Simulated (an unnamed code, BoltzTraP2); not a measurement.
# Strain and the band edges of BAs

Aim: how do the band edges of BAs move and split under small strains?

Program: the unnamed code. Level of theory: DFT LDA, scalar-relativistic, plane waves, PAW. Results are calculated unless marked as measured.

The experiments to compare with:

For BAs, zinc blende (single crystal grown by chemical vapor transport, 300 K), “Basic Physical Properties of Cubic Boron Arsenide” (2019, arxiv:1911.11281) gives, by UV-visible absorption: band gap (indirect optical gap from absorption edge) 1.82 eV [room-temperature optical absorption edge, not a zero-temperature fundamental gap].

## (1) The structure

It takes space group F-43m (No. 216, cubic). The conventional cell has a = 4.777 Å, b = 4.777 Å, c = 4.777 Å, α = 90.00°, β = 90.00°, γ = 90.00°. Nearest to B lie 4 As at 2.07 Å. As has 4 B at 2.07 Å nearest. Farther neighbours are not listed.

## (2) Run at the given cell

The cell keeps its given size, so that the results do not carry the functional's error in volume. Symmetry or small forces leave the ions in place.

input.yaml

```yaml
crystal:
  lattice:
    - [0.0, 2.3885, 2.3885]
    - [2.3885, 0.0, 2.3885]
    - [2.3885, 2.3885, 0.0]
  atoms:
    - { symbol: B, position: [0.0, 0.0, 0.0] }
    - { symbol: As, position: [0.75, 0.75, 0.75] }
kpoints:
  mp_grid: { grid: [10, 10, 10] }
hamiltonian:
  xc: lda
scf:
  occupations: { method: gaussian, width: 0.02 }
output:
  forces: true
  stress: true
  eigenvalues: true
  populations: true
```

The run is started by

```
$ dft run input.yaml --threads 4 --pin off --max-ram 9216MiB --backend cpu --events-out ev --progress --plain --runs-dir out
```

Numbers of over 12 decimals in the logs are rounded to 6 here.

The program printed:

```text
Engine: dft, x86_64-unknown-linux-gnu
Pseudopotentials: kind: paw
Pseudopotential: B, paw, valence charge 3, recommended cutoff 420 eV (normal), B.paw
Pseudopotential: As, paw, valence charge 15, recommended cutoff 420 eV (normal), As.paw
Functional definition: SPW92
  exchange = slater_x
  correlation = pw_c
Crystal: 2 atoms, lattice volume = 27.252 Å³
Basis set: ecut = 420 eV, 531 PW (Γ)
[...]
k-point 1: bands = [... 5 lower, -4.3873, 9.4512, 10.5398, 10.5398, 14.2244, 14.4895, 14.4895, 16.3644]
  k-point 2: bands = [... 5 lower, -3.9050, 7.0942, 9.9673, 9.9673, 14.0121, 15.2045, 15.2045, 17.9550]
  k-point 46: bands = [... 5 lower, -0.2925, 2.8551, 5.4769, 5.7304, 15.3352, 15.6152, 18.6440, 18.6775]
--- Löwdin populations: 2 sites ---
  site symbol       q [e]
     0      B      3.5644
     1     As     14.3988
  spilling = 0.002042 (of n_electrons = 18.000000)
[key lines of the parts left out:]
SCF converged after 6 iterations
Free energy (F): -4923.519197 eV
Fermi energy:    11.405163 eV
P = ⅓ Tr σ = -3.9275 GPa (-39.275 kbar)
```

The job ended after 0.55 s (4 threads of Intel Xeon Platinum 8488C (Sapphire Rapids), shared host; peak memory 0.37 GiB; 1.6 s of CPU time).

This step gave:

| Quantity | Value |
| --- | --- |
| free energy | -4923.5192 eV |
| pressure | -3.928 GPa |
| energy per atom | -2461.7596 eV |
| volume per atom | 13.63 Å³ |
| VBM k | 0, 0, 0 |
| CBM k | 0, 0.4, 0.4 |
| gap on the ground-state mesh | 1.129 eV |
| direct gap on the ground-state mesh | 3.253 eV |

At this level the gap is 1.13 eV on the k-mesh of the self-consistent run, which can miss the band edges.

## (3) Curvature at the band edges

The curvature is taken from levels at small steps around each extremum, in 13 directions and at two step lengths.

input.yaml, the sections that differ from step 2:

```yaml
scf:
  occupations: { method: gaussian, width: 0.01 }
  n_extra_bands: 8
output:
  eigenvalues: true
  eigenstates:
    kpoints:
      - [0.0, 0.400286844, 0.400286844]
      - [0.0, 0.403327977, 0.403327977]
      - [0.003041133, 0.400286844, 0.403327977]
      - [0.003041133, 0.403327977, 0.400286844]
      - [0.002150406, 0.40243725, 0.404587655]
      - [-0.002150406, 0.40243725, 0.400286844]
      - [0.002150406, 0.404587655, 0.40243725]
      - [-0.002150406, 0.400286844, 0.40243725]
      [... 98 more points cut here ...]
checkpoint:
  read: start.run
  write: ck
  compress: false
  write_wavefunctions: false
  write_every: 100000
# crystal, kpoints, hamiltonian: as in step 2
```

The program printed:

```text
[...]
Crystal: 2 atoms, lattice volume = 27.252 Å³
Basis set: ecut = 420 eV, 531 PW (Γ)
Bands: 17, of which v1, the nominal top of the filled ones, is band 9 counted from 1 (8 counted from 0)
Symmetry: 24 space group operations
[...]
k-points: 47 of 1000 (time reversal used)
[...]
--- Band table (eV; the first three rows and the last of 47) ---
  k-point 0: bands = [... 5 lower, -4.5508, 10.8406, 10.8406, 10.8406, 14.0938, 14.0938, 14.0938, 15.4874, ... 4 higher]
  k-point 1: bands = [... 5 lower, -4.3873, 9.4512, 10.5398, 10.5398, 14.2244, 14.4895, 14.4895, 16.3644, ... 4 higher]
  k-point 2: bands = [... 5 lower, -3.9050, 7.0942, 9.9673, 9.9673, 14.0121, 15.2045, 15.2045, 17.9550, ... 4 higher]
  k-point 46: bands = [... 5 lower, -0.2925, 2.8551, 5.4768, 5.7304, 15.3352, 15.6152, 18.6440, 18.6775, ... 4 higher]
[key lines of the parts left out:]
SCF converged after 2 iterations
Free energy (F): -4923.519197 eV
Fermi energy:    11.405250 eV
```

It took 0.89 s on 4 threads; peak memory 0.35 GiB.

Numbers from this step:

* gap: 1.129 eV
* least direct gap at the extrema: 3.253 eV

Principal masses from central differences at 0.008 and 0.03 1/Å; none where several bands meet, where no mass tensor could be fitted or where the gap at the point is too small for a parabola. Band extrema:

```csv
band,point,k1,k2,k3,valleys in the zone,degeneracy,E - E_VBM (eV),direct gap there (eV),m1 (m_e),m2 (m_e),m3 (m_e),DOS mass of one valley (m_e),conductivity mass (m_e),non-parabolicity (1/eV)
conduction,Γ-X 0.80,0,0.4003,0.4003,6,1,1.129,4.974,0.214,0.214,1.11,0.371,0.293,-
valence,Γ,0,0,0,1,3,0,3.253,-,-,-,-,-,-
```

The refined gap is 1.129 eV, within a few meV of the value on the ground-state mesh. The valence top is threefold here, which spin–orbit coupling would split.

## (4) Strained cell: uniform, +0.5 %

Uniform scaling of the cell gives the volume potentials and the stiffness against it.

The cell differs from the one that the last finished run ended in (a 3.378 → 3.395 Å, b 3.378 → 3.395 Å, c 3.378 → 3.395 Å).

input.yaml

```yaml
crystal:
  lattice:
    - [0.0, 2.4004425, 2.4004425]
    - [2.4004425, 0.0, 2.4004425]
    - [2.4004425, 2.4004425, 0.0]
  atoms:
    - { symbol: B, position: [0.0, 0.0, 0.0] }
    - { symbol: As, position: [0.75, 0.75, 0.75] }
kpoints:
  mp_grid: { grid: [8, 8, 8] }
hamiltonian:
  xc: lda
scf:
  occupations: { method: gaussian, width: 0.01 }
  n_extra_bands: 8
output:
  forces: true
  stress: true
  eigenvalues: true
  eigenstates:
    kpoints:
      - [0.0, 0.400286844, 0.400286844]
      - [0.400286844, 0.0, 0.400286844]
      - [0.400286844, 0.400286844, 0.0]
      - [0.0, 0.0, 0.0]
  write_potential: true
  volumetric_format: npy
```

The program printed:

```text
[...]
Crystal: 2 atoms, lattice volume = 27.663 Å³
Basis set: ecut = 420 eV, 537 PW (Γ)
Bands: 17, of which v1, the nominal top of the filled ones, is band 9 counted from 1 (8 counted from 0)
Symmetry: 24 space group operations
[...]
k-points: 29 of 512 (time reversal used)
[...]
k-point 0: bands = [... 5 lower, -4.6521, 10.6052, 10.6052, 10.6052, 13.8391, 13.8391, 13.8391, 15.0626, ... 4 higher]
  k-point 1: bands = [... 5 lower, -4.4006, 8.6618, 10.1756, 10.1756, 13.8982, 14.4049, 14.4049, 16.3799, ... 4 higher]
  k-point 2: bands = [... 5 lower, -3.6696, 5.7316, 9.4774, 9.4774, 13.5589, 15.1968, 15.1968, 18.3068, ... 4 higher]
  k-point 28: bands = [... 5 lower, -0.4617, 2.7485, 5.1983, 5.4919, 15.7989, 16.3765, 17.2774, 17.5590, ... 4 higher]
[key lines of the parts left out:]
SCF converged after 6 iterations
Free energy (F): -4923.504463 eV
Fermi energy:    11.183063 eV
P = ⅓ Tr σ = -5.8255 GPa (-58.255 kbar)
```

Elapsed: 1.7 s, on 4 threads; peak memory 0.36 GiB; 2.6 s of CPU time.

From the run's Fermi level; bands 1 to 9 are filled. Levels at the listed points:

```csv
k1,k2,k3,band 7 (eV),band 8 (eV),band 9 (eV),band 10 (eV),band 11 (eV),band 12 (eV)
0,0.4003,0.4003,-7.777,-4.364,-4.364,0.5639,1.629,9.608
0.4003,0,0.4003,-7.777,-4.364,-4.364,0.5639,1.629,9.608
0.4003,0.4003,0,-7.777,-4.364,-4.364,0.5639,1.629,9.608
0,0,0,-0.5778,-0.5778,-0.5778,2.656,2.656,2.656
```

The pressure is -5.83 GPa.

The run ends at a pressure of -5.83 GPa.

## (5) Strained cell: uniform, -0.5 %

The same strain reversed: the difference of the two runs gives the linear term.

The cell differs from the one that the last finished run ended in (a 3.395 → 3.361 Å, b 3.395 → 3.361 Å, c 3.395 → 3.361 Å).

input.yaml: that of step 4 with these lines changed.

```diff
@@ -2,5 +2,5 @@
   lattice:
-    - [0.0, 2.4004425, 2.4004425]
-    - [2.4004425, 0.0, 2.4004425]
-    - [2.4004425, 2.4004425, 0.0]
+    - [0.0, 2.3765575, 2.3765575]
+    - [2.3765575, 0.0, 2.3765575]
+    - [2.3765575, 2.3765575, 0.0]
   atoms:
```

The program printed:

```text
[...]
Crystal: 2 atoms, lattice volume = 26.846 Å³
Basis set: ecut = 420 eV, 531 PW (Γ)
Bands: 17, of which v1, the nominal top of the filled ones, is band 9 counted from 1 (8 counted from 0)
Symmetry: 24 space group operations
[...]
k-points: 29 of 512 (time reversal used)
[...]
k-point 0: bands = [... 5 lower, -4.4466, 11.0821, 11.0821, 11.0821, 14.3542, 14.3542, 14.3542, 15.9212, ... 4 higher]
  k-point 1: bands = [... 5 lower, -4.1879, 9.1108, 10.6376, 10.6376, 14.4947, 14.9380, 14.9380, 17.1507, ... 4 higher]
  k-point 2: bands = [... 5 lower, -3.4347, 6.1141, 9.9195, 9.9195, 14.1952, 15.7416, 15.7416, 18.9970, ... 4 higher]
  k-point 28: bands = [... 5 lower, -0.0866, 3.0904, 5.4934, 5.7939, 16.2865, 17.0196, 17.8232, 18.2260, ... 4 higher]
[key lines of the parts left out:]
SCF converged after 6 iterations
Free energy (F): -4923.524385 eV
Fermi energy:    11.647807 eV
P = ⅓ Tr σ = -1.8965 GPa (-18.965 kbar)
```

Wall time 0.53 s (4 threads); peak memory 0.36 GiB; 1.4 s of CPU time.

From the run's Fermi level; bands 1 to 9 are filled. Levels at the listed points:

```csv
k1,k2,k3,band 7 (eV),band 8 (eV),band 9 (eV),band 10 (eV),band 11 (eV),band 12 (eV)
0,0.4003,0.4003,-7.874,-4.471,-4.471,0.55,1.622,9.871
0.4003,0,0.4003,-7.874,-4.471,-4.471,0.55,1.622,9.871
0.4003,0.4003,0,-7.874,-4.471,-4.471,0.55,1.622,9.871
0,0,0,-0.5657,-0.5657,-0.5657,2.706,2.706,2.706
```

The pressure is -1.90 GPa.

The run ends at a pressure of -1.90 GPa.

## (6) Strained cell: along z, +0.5 %

A stretch along z lowers the symmetry: it can split degenerate edges and shift valleys on the z axis against those on x and y.

The cell differs from the one that the last finished run ended in (a 3.361 → 3.386 Å, b 3.361 → 3.386 Å, c 3.361 → 3.378 Å).

input.yaml: that of step 5 with these lines changed.

```diff
@@ -2,5 +2,5 @@
   lattice:
-    - [0.0, 2.3765575, 2.3765575]
-    - [2.3765575, 0.0, 2.3765575]
-    - [2.3765575, 2.3765575, 0.0]
+    - [0.0, 2.3885, 2.4004425]
+    - [2.3885, 0.0, 2.4004425]
+    - [2.3885, 2.3885, 0.0]
   atoms:
```

The program printed:

```text
[...]
Crystal: 2 atoms, lattice volume = 27.389 Å³
Basis set: ecut = 420 eV, 533 PW (Γ)
Bands: 17, of which v1, the nominal top of the filled ones, is band 9 counted from 1 (8 counted from 0)
Symmetry: 8 space group operations
[...]
k-points: 59 of 512 (time reversal used)
[...]
k-point 0: bands = [... 5 lower, -4.5843, 10.7301, 10.7785, 10.7785, 13.9984, 13.9984, 14.0303, 15.3456, ... 4 higher]
  k-point 1: bands = [... 5 lower, -4.3305, 8.8099, 10.3099, 10.3459, 14.0946, 14.5727, 14.5897, 16.6332, ... 4 higher]
  k-point 2: bands = [... 5 lower, -3.5921, 5.8578, 9.6000, 9.6461, 13.7679, 15.3736, 15.3800, 18.5351, ... 4 higher]
  k-point 58: bands = [... 5 lower, -0.5204, 2.3489, 6.7451, 6.7451, 12.1473, 12.2359, 21.9634, 21.9634, ... 4 higher]
[key lines of the parts left out:]
SCF converged after 6 iterations
Free energy (F): -4923.513064 eV
Fermi energy:    11.333672 eV
P = ⅓ Tr σ = -4.5741 GPa (-45.741 kbar)
```

Wall time 0.76 s (4 threads); peak memory 0.38 GiB; 2.3 s of CPU time.

From the run's Fermi level; bands 1 to 9 are filled. Levels at the listed points:

```csv
k1,k2,k3,band 7 (eV),band 8 (eV),band 9 (eV),band 10 (eV),band 11 (eV),band 12 (eV)
0,0.4003,0.4003,-7.791,-4.416,-4.407,0.5405,1.615,9.643
0.4003,0,0.4003,-7.791,-4.416,-4.407,0.5405,1.615,9.643
0.4003,0.4003,0,-7.838,-4.367,-4.367,0.6049,1.659,9.696
0,0,0,-0.6036,-0.5551,-0.5551,2.665,2.665,2.697
```

The run ends at a pressure of -4.57 GPa.

## (7) Strained cell: along z, -0.5 %

The opposite sign, so that central differences cancel the even orders.

The cell differs from the one that the last finished run ended in (a 3.386 → 3.369 Å, b 3.386 → 3.369 Å, γ 59.8 → 60.2°).

input.yaml: that of step 6 with these lines changed.

```diff
@@ -2,4 +2,4 @@
   lattice:
-    - [0.0, 2.3885, 2.4004425]
-    - [2.3885, 0.0, 2.4004425]
+    - [0.0, 2.3885, 2.3765575]
+    - [2.3885, 0.0, 2.3765575]
     - [2.3885, 2.3885, 0.0]
```

The program printed:

```text
[...]
Crystal: 2 atoms, lattice volume = 27.116 Å³
Basis set: ecut = 420 eV, 531 PW (Γ)
Bands: 17, of which v1, the nominal top of the filled ones, is band 9 counted from 1 (8 counted from 0)
Symmetry: 8 space group operations
[...]
k-points: 59 of 512 (time reversal used)
[...]
k-point 0: bands = [... 5 lower, -4.5158, 10.9053, 10.9053, 10.9536, 14.1593, 14.1914, 14.1914, 15.6318, ... 4 higher]
  k-point 1: bands = [... 5 lower, -4.2596, 8.9596, 10.4637, 10.5001, 14.2933, 14.7514, 14.7665, 16.8901, ... 4 higher]
  k-point 2: bands = [... 5 lower, -3.5138, 5.9854, 9.7473, 9.7937, 13.9800, 15.5542, 15.5626, 18.7653, ... 4 higher]
  k-point 58: bands = [... 5 lower, -0.3465, 2.5071, 6.7996, 6.7996, 12.2149, 12.3078, 22.2259, 22.2259, ... 4 higher]
[key lines of the parts left out:]
SCF converged after 6 iterations
Free energy (F): -4923.519746 eV
Fermi energy:    11.485599 eV
P = ⅓ Tr σ = -3.2655 GPa (-32.655 kbar)
```

The job ended after 0.75 s (4 threads; peak memory 0.39 GiB).

From the run's Fermi level; bands 1 to 9 are filled. Levels at the listed points:

```csv
k1,k2,k3,band 7 (eV),band 8 (eV),band 9 (eV),band 10 (eV),band 11 (eV),band 12 (eV)
0,0.4003,0.4003,-7.851,-4.419,-4.409,0.5821,1.645,9.732
0.4003,0,0.4003,-7.851,-4.419,-4.409,0.5821,1.645,9.732
0.4003,0.4003,0,-7.804,-4.46,-4.46,0.5167,1.601,9.789
0,0,0,-0.5803,-0.5803,-0.532,2.674,2.706,2.706
```

The run ends at a pressure of -3.27 GPa.

## (8) Strained cell: shear along [111], +0.5 %

A shear along [111] gives the trigonal potential and C44. The ions follow it, since the sublattices can shift against each other.

The cell differs from the one that the last finished run ended in (a 3.369 → 3.395 Å, b 3.369 → 3.395 Å, c 3.378 → 3.395 Å, α 59.9 → 59.3°, β 59.9 → 59.3°, γ 60.2 → 59.3°).

input.yaml: that of step 7 with these lines changed.

```diff
@@ -2,5 +2,5 @@
   lattice:
-    - [0.0, 2.3885, 2.3765575]
-    - [2.3885, 0.0, 2.3765575]
-    - [2.3885, 2.3885, 0.0]
+    - [0.023885, 2.4004425, 2.4004425]
+    - [2.4004425, 0.023885, 2.4004425]
+    - [2.4004425, 2.4004425, 0.023885]
   atoms:
@@ -27 +27,5 @@
   volumetric_format: npy
+relax:
+  adjacent_minimum: "off"
+  f_tol: 0.002
+  max_steps: 30
```

The program printed:

```text
[...]
k-point 64: bands = [... 5 lower, -1.8075, 2.0881, 9.1280, 9.1280, 13.7124, 15.6870, 15.6870, 19.6413, ... 4 higher]
--- Relaxed structure (4 steps of the walk, 4 accepted, 0 SCFs on fresh bases) ---
  F+E_penalty+E_count = -4923.51325558 eV   max|allowed force component| = 1.057e-4 eV/Å
  atoms:
    - { symbol: B, position: [-0.000398257, -0.000398257, -0.000398257] }
    - { symbol: As, position: [0.750398, 0.750398, 0.750398] }
[key lines of the parts left out:]
SCF converged after 2 iterations
Free energy (F): -4923.513256 eV
Fermi energy:    11.430482 eV
P = ⅓ Tr σ = -3.8951 GPa (-38.951 kbar)
```

The job ended after 2.2 s (4 threads; peak memory 0.41 GiB).

From the run's Fermi level; bands 1 to 9 are filled. Levels at the listed points:

```csv
k1,k2,k3,band 7 (eV),band 8 (eV),band 9 (eV),band 10 (eV),band 11 (eV),band 12 (eV)
0,0.4003,0.4003,-7.841,-4.506,-4.358,0.5326,1.62,9.707
0.4003,0,0.4003,-7.841,-4.506,-4.358,0.5326,1.62,9.707
0.4003,0.4003,0,-7.841,-4.506,-4.358,0.5326,1.62,9.707
0,0,0,-0.6647,-0.5499,-0.5499,2.48,2.745,2.745
```

(Continued in part 2 of 2.)

[Launcher and loader lines and one remark on files are left out of these logs.]

[Logs are printed without paths, hosts, clocks, repeated set-up lines and the standing remarks that a program may print on its own settings, such as how far it seeks lower states.]

[Hosts, paths, dates, database ids (printed as entryN), source tags and the programs' standing remarks are cut or masked in the printed files.]
